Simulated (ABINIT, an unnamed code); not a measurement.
**PbBrCl (P4/nmm): G0W0 with ABINIT, start to end**

How does a plane-wave GW calculation on PbBrCl (P4/nmm) run from the first input to the gap?

Main program and level: ABINIT 10.8.3; LDA and many-body steps on it, plane waves.

**1. Starting point**

It takes space group P4/nmm (No. 129, tetragonal). The conventional cell has a = 4.703 Å, b = 4.703 Å, c = 7.902 Å, α = 90.00°, β = 90.00°, γ = 90.00°. Nearest to Pb lie 4 Cl at 2.99 Å and 5 Br at 3.18 to 3.48 Å. Nearest to Br lie 5 Pb at 3.18 to 3.48 Å. Nearest to Cl lie 4 Pb at 2.99 Å. Farther neighbours and most contacts between anions are not listed.

As a file:

```cif
data_structure
_symmetry_space_group_name_H-M 'P 1'
_symmetry_Int_Tables_number 1
_cell_length_a 4.7031
_cell_length_b 4.7031
_cell_length_c 7.9024
_cell_angle_alpha 90.000
_cell_angle_beta 90.000
_cell_angle_gamma 90.000
_cell_volume 174.79
loop_
_atom_site_label
_atom_site_type_symbol
_atom_site_fract_x
_atom_site_fract_y
_atom_site_fract_z
_atom_site_occupancy
Pb1 Pb 0.50000 0.00000 0.76694 1
Pb2 Pb 0.00000 0.50000 0.23306 1
Br3 Br 0.00000 0.50000 0.63517 1
Br4 Br 0.50000 0.00000 0.36483 1
Cl5 Cl 0.00000 0.00000 0.00000 1
Cl6 Cl 0.50000 0.50000 0.00000 1
```

The cell and positions are those that the Materials Project relaxed with its own functionals (PBE, PBE+U or r2SCAN), kept fixed. Spin-orbit coupling is left out unless a step names it.

**2. Ground state**

This step: ABINIT 10.8.3; DFT, LDA, plane waves, norm-conserving pseudopotentials.

The ground-state density comes first.

File run.abi:

```
acell 3*1.0 Angstrom
rprim 
  4.703055000000 0.000000000000 0.000000000000
  0.000000000000 4.703055000000 0.000000000000
  0.000000000000 0.000000000000 7.902407000000
ntypat 3
znucl 82 35 17
natom 6
typat 1 1 2 2 3 3
xred 
  0.500000000000 0.000000000000 0.766938000000
  0.000000000000 0.500000000000 0.233062000000
  0.000000000000 0.500000000000 0.635174000000
  0.500000000000 0.000000000000 0.364826000000
  0.000000000000 0.000000000000 0.000000000000
  0.500000000000 0.500000000000 0.000000000000
pp_dirpath "pseudos"
pseudos "Pb.upf, Br.upf, Cl.upf"
ecut 24
ngkpt 4 4 4
nshiftk 1
shiftk 0 0 0
kptopt 1
chksymbreak 0
nband 35
occopt 1
tolvrs 1e-10
nstep 60
prtwf 0
optforces 0
optstress 0
indata_prefix "in"
outdata_prefix "out"
tmpdata_prefix "tmp"
```

On the command line:

```sh
OMP_NUM_THREADS=1 mpirun -n 4 abinit run.abi > log
```

Numbers of over 12 decimals in the logs are rounded to 6 here.

Output:

```text
.Version 10.8.3 of ABINIT. v10.8.2 released Aug 2026.

 Symmetries : space group P4/n m m (#129); Bravais tP (primitive tetrag.)
================================================================================
 Values of the parameters that define the memory need of the present run
     intxc =       0    ionmov =       0      iscf =       7    lmnmax =       6
     lnmax =       6     mgfft =      72  mpssoang =       3    mqgrid =    3294
     natom =       6  nloc_mem =       1    nspden =       1   nspinor =       1
    nsppol =       1      nsym =      16    n1xccc =    2501    ntypat =       3
    occopt =       1   xclevel =       1
-    mband =          35        mffmem =           1         mkmem =           5
       mpw =        6644          nfft =      115200          nkpt =          18
================================================================================
  Rough estimation (10% accuracy) of disk space for files :
================================================================================

--------------------------------------------------------------------------------
------------- Echo of variables that govern the present computation ------------
--------------------------------------------------------------------------------
 -outvars: echo values of preprocessed input variables --------
            acell      1.8897261259E+00  1.8897261259E+00  1.8897261259E+00 Bohr

      chksymbreak           0
             ecut      2.40000000E+01 Hartree
-          fftalg         312

              ixc       -1012
              kpt      0.00000000E+00  0.00000000E+00  0.00000000E+00
                       2.50000000E-01  0.00000000E+00  0.00000000E+00
                       5.00000000E-01  0.00000000E+00  0.00000000E+00
                       2.50000000E-01  2.50000000E-01  0.00000000E+00
                       5.00000000E-01  2.50000000E-01  0.00000000E+00
                       5.00000000E-01  5.00000000E-01  0.00000000E+00
                       0.00000000E+00  0.00000000E+00  2.50000000E-01
                       2.50000000E-01  0.00000000E+00  2.50000000E-01
                       5.00000000E-01  0.00000000E+00  2.50000000E-01
   [... 7 further rows ...]
                       5.00000000E-01  2.50000000E-01  5.00000000E-01
                       5.00000000E-01  5.00000000E-01  5.00000000E-01
         kptrlatt        4    0    0      0    4    0      0    0    4
          kptrlen      3.55499436E+01
P           mkmem           5
            natom           6
            nband          35
            ngfft          40      40      72
             nkpt          18
            nstep          60
             nsym          16
           ntypat           3
              occ      2.000000  2.000000  2.000000  2.000000  2.000000  2.000000
                       2.000000  2.000000  2.000000  2.000000  2.000000  2.000000
                       2.000000  2.000000  2.000000  2.000000  2.000000  2.000000
                       2.000000  2.000000  2.000000  2.000000  2.000000  2.000000
                       2.000000  2.000000  2.000000  2.000000  0.000000  0.000000
                       0.000000  0.000000  0.000000  0.000000  0.000000
        optforces           0
        optstress           0
            prtwf           0
            rprim      4.7030550000E+00  0.0000000000E+00  0.0000000000E+00
[...]
spgroup         129

           tolvrs      1.00000000E-10

             xred      5.0000000000E-01  0.0000000000E+00  7.6693800000E-01
[...]
znucl       82.00000   35.00000   17.00000

================================================================================

 chkinp: Checking input parameters for consistency.

================================================================================
== DATASET  1 ==================================================================
-   mpi_nproc: 4, omp_nthreads: 1 (-1 if OMP is not activated)

--- !DatasetInfo
iteration_state: {dtset: 1, }
dimensions: {natom: 6, nkpt: 18, mband: 35, nsppol: 1, nspinor: 1, nspden: 1, mpw: 6644, }
cutoff_energies: {ecut:  24.0, pawecutdg:  -1.0, }
electrons: {nelect:   5.60000000E+01, charge:   0.00000000E+00, occopt:   1.00000000E+00, tsmear:   1.00000000E-02, }

 Real(R)+Recip(G) space primitive vectors, cartesian coordinates (Bohr,Bohr^-1):
 R(1)=  8.8874859  0.0000000  0.0000000  G(1)=  0.1125178  0.0000000  0.0000000
 R(2)=  0.0000000  8.8874859  0.0000000  G(2)=  0.0000000  0.1125178  0.0000000
 R(3)=  0.0000000  0.0000000 14.9333850  G(3)=  0.0000000  0.0000000  0.0669641
 Unit cell volume ucvol=  1.1795493E+03 bohr^3
 Angles (23,13,12)=  9.00000000E+01  9.00000000E+01  9.00000000E+01 degrees

 getcut: wavevector=  0.0000  0.0000  0.0000  ngfft=  40  40  72
         ecut(hartree)=     24.000   => boxcut(ratio)=   2.04085

--- Pseudopotential description ------------------------------------------------
- Pb Generated using ONCVPSP code by D. R. Hamann
- 82.00000  14.00000  180309                  znucl, zion, pspdat
12 -1012 2 -1 1638                            pspcod,pspxc,lmax,lloc,mmax
     nproj     2     2     2
  pspatm : epsatm=   44.14136491
         --- l  ekb(1:nproj) -->
[...]
pspatm: atomic psp has been read  and splines computed

- Br Generated using ONCVPSP code by D. R. Hamann
- 35.00000   7.00000  180309                  znucl, zion, pspdat
12 -1012 2 -1 1084                            pspcod,pspxc,lmax,lloc,mmax
     nproj     2     2     2
  pspatm : epsatm=   10.24179696
         --- l  ekb(1:nproj) -->
[...]
pspatm: atomic psp has been read  and splines computed

- Cl Generated using ONCVPSP code by D. R. Hamann
- 17.00000   7.00000  180309                  znucl, zion, pspdat
12 -1012 2 -1 1016                            pspcod,pspxc,lmax,lloc,mmax
     nproj     2     2     2
  pspatm : epsatm=    8.88507506
         --- l  ekb(1:nproj) -->
[...]
pspatm: atomic psp has been read  and splines computed

   7.08604254E+03                                ecore*ucvol(ha*bohr**3)
--------------------------------------------------------------------------------

_setup2: Arith. and geom. avg. npw (full set) are    6626.172    6626.164

================================================================================

--- !BeginCycle
iteration_state: {dtset: 1, }
solver: {iscf: 7, nstep: 60, nline: 4, wfoptalg: 0, }
tolerances: {tolvrs: 1.00E-10, }

     iter   Etot(hartree)      deltaE(h)  residm     vres2
 ETOT  1  -204.51879470909    -2.045E+02 1.870E-01 2.986E+02
 ETOT  2  -205.08179428342    -5.630E-01 1.276E-02 2.631E+01
 ETOT  3  -205.09205498722    -1.026E-02 1.610E-03 4.475E+00
 ETOT  4  -205.09253805637    -4.831E-04 1.793E-03 1.365E-01
 ETOT  5  -205.09256923441    -3.118E-05 8.920E-04 6.795E-02
 ETOT  6  -205.09257300101    -3.767E-06 1.406E-03 4.712E-03
 ETOT  7  -205.09257321722    -2.162E-07 4.130E-04 6.273E-04
 ETOT  8  -205.09257325622    -3.900E-08 5.108E-04 1.254E-04
 ETOT  9  -205.09257326364    -7.418E-09 1.238E-04 1.313E-06
 ETOT 10  -205.09257326368    -4.360E-11 1.429E-04 7.890E-07
 ETOT 11  -205.09257326375    -7.077E-11 3.263E-05 4.489E-09
 ETOT 12  -205.09257326375    -3.041E-12 3.717E-05 1.459E-10
 ETOT 13  -205.09257326375     2.188E-12 8.333E-06 3.047E-11

 At SCF step   13       vres2   =  3.05E-11 < tolvrs=  1.00E-10 =>converged.

--- !ResultsGS
iteration_state: {dtset: 1, }
comment   : Summary of ground state results
lattice_vectors:
- [  8.8874859,   0.0000000,   0.0000000, ]
- [  0.0000000,   8.8874859,   0.0000000, ]
- [  0.0000000,   0.0000000,  14.9333850, ]
lattice_lengths: [   8.88749,    8.88749,   14.93338, ]
lattice_angles: [ 90.000,  90.000,  90.000, ] # degrees, (23, 13, 12)
lattice_volume:   1.1795493E+03
convergence: {deltae:  2.188E-12, res2:  3.047E-11, residm:  8.333E-06, diffor:  0.000E+00, }
etotal    :  -2.05092573E+02
entropy   :   0.00000000E+00
fermie    :   4.66639735E-02
cartesian_stress_tensor: null
pressure_GPa: null
xred      :
- [  5.0000E-01,   0.0000E+00,   7.6694E-01, Pb]
- [  0.0000E+00,   5.0000E-01,   2.3306E-01, Pb]
- [  0.0000E+00,   5.0000E-01,   6.3517E-01, Br]
- [  5.0000E-01,   0.0000E+00,   3.6483E-01, Br]
- [  0.0000E+00,   0.0000E+00,   0.0000E+00, Cl]
- [  5.0000E-01,   5.0000E-01,   0.0000E+00, Cl]
cartesian_forces: null
force_length_stats: {min: null, max: null, mean: null, }

 Integrated electronic density in atomic spheres:
 ------------------------------------------------
 Atom  Sphere_radius  Integrated_density
[...]
================================================================================

 ----iterations are completed or convergence reached----

 Mean square residual over all n,k,spin=   22.309E-09; max=  83.327E-07
 reduced coordinates (array xred) for    6 atoms
[...]
0.000000000000      0.500000000000      0.635174000000
       0.500000000000      0.000000000000      0.364826000000
       0.000000000000      0.000000000000      0.000000000000
       0.500000000000      0.500000000000      0.000000000000
 rms dE/dt=  0.0000E+00; max dE/dt=  0.0000E+00; dE/dt below (all hartree)
    1       0.000000000000      0.000000000000      0.000000000000
    2       0.000000000000      0.000000000000      0.000000000000
    3       0.000000000000      0.000000000000      0.000000000000
    4       0.000000000000      0.000000000000      0.000000000000
    5       0.000000000000      0.000000000000      0.000000000000
    6       0.000000000000      0.000000000000      0.000000000000

 cartesian coordinates (angstrom) at end:
    1      2.351527     0.000000     6.060656
    2      0.000000     2.351527     1.841751
    3      0.000000     2.351527     5.019403
    4      2.351527     0.000000     2.883004
    5      0.000000     0.000000     0.000000
    6      2.351527     2.351527     0.000000
 length scales=  1.889726125908  1.889726125908  1.889726125908 bohr
              =  1.000000000000  1.000000000000  1.000000000000 angstroms
 prteigrs : about to open file out_EIG
 Fermi (or HOMO) energy (hartree) =   0.04666   Average Vxc (hartree)=  -0.35253
 Eigenvalues (hartree) for nkpt=  18  k points:
 kpt#   1, nband= 35, wtk=  0.01563, kpt=  0.0000  0.0000  0.0000 (reduced coord)
  -0.52857   -0.52675   -0.52573   -0.52565   -0.52521   -0.52521   -0.52512   -0.52478
  -0.52478   -0.52460   -0.47143   -0.42855   -0.42688   -0.41708   -0.21958   -0.16829
  -0.06670   -0.06670   -0.00821   -0.00609   -0.00271    0.00728    0.00728    0.01964
   0.01964    0.02701    0.02701    0.02746    0.18719    0.19049    0.19049    0.19554
   0.24489    0.24489    0.27843
 prteigrs : prtvol=0 or 1, do not print more k-points.

--- !EnergyTerms
iteration_state     : {dtset: 1, }
comment             : Components of total free energy in Hartree
kinetic             :  8.87914195918604E+01
hartree             :  4.15093777470354E+01
xc                  : -5.86430892712689E+01
Ewald energy        : -1.33869088493053E+02
psp_core            :  6.00741513197599E+00
local_psp           : -1.29324774009382E+02
non_local_psp       : -1.95638339609194E+01
total_energy        : -2.05092573263752E+02
total_energy_eV     : -5.58085322726211E+03
band_energy         : -1.48712183252125E+01

== END DATASET(S) ==============================================================
================================================================================

 -outvars: echo values of variables after computation  --------
           etotal     -2.0509257326E+02
            nband          35
             nkpt          18
          spgroup         129
 [... the other variables as echoed above ...]

 Calculation completed.
```

Elapsed: 51 s, on 4 MPI ranks of Arm Neoverse V2, shared host; peak memory 0.41 GiB.

Numbers from this step:

```
total energy               : -5580.8532 eV
gap                        : 2.937 eV
k of the valence top       : 0, 0, 0.5
k of the conduction bottom : 0.25, 0.25, 0.5
least direct gap           : 3.077 eV
```

The gap is indirect, with the least direct gap 0.14 eV higher.

[end of part 1 of 3]

[Paths, hosts, dates, memory and timing lines, banners, echoed tables and standing remarks are left out of the program output.]

[Logs are printed without paths, hosts, clocks, repeated set-up lines and the standing remarks that a program may print on its own settings, such as how far it seeks lower states.]

[Runs of the session that timed out or met a known fault of the program may be left out.]

[Hosts, paths, dates, database ids (printed as entryN), source tags and the programs' standing remarks are cut or masked in the printed files.]

[G0W0 gaps are taken among the corrected bands and points alone; a level outside them can change the order at an edge.]

[Where the unnamed code stands beside ABINIT at settings called matched, ABINIT's density can come from a denser mesh and the files from another edition; pairs whose starting gaps differed by over 0.03 eV were left out, so agreement reads better than it is.]
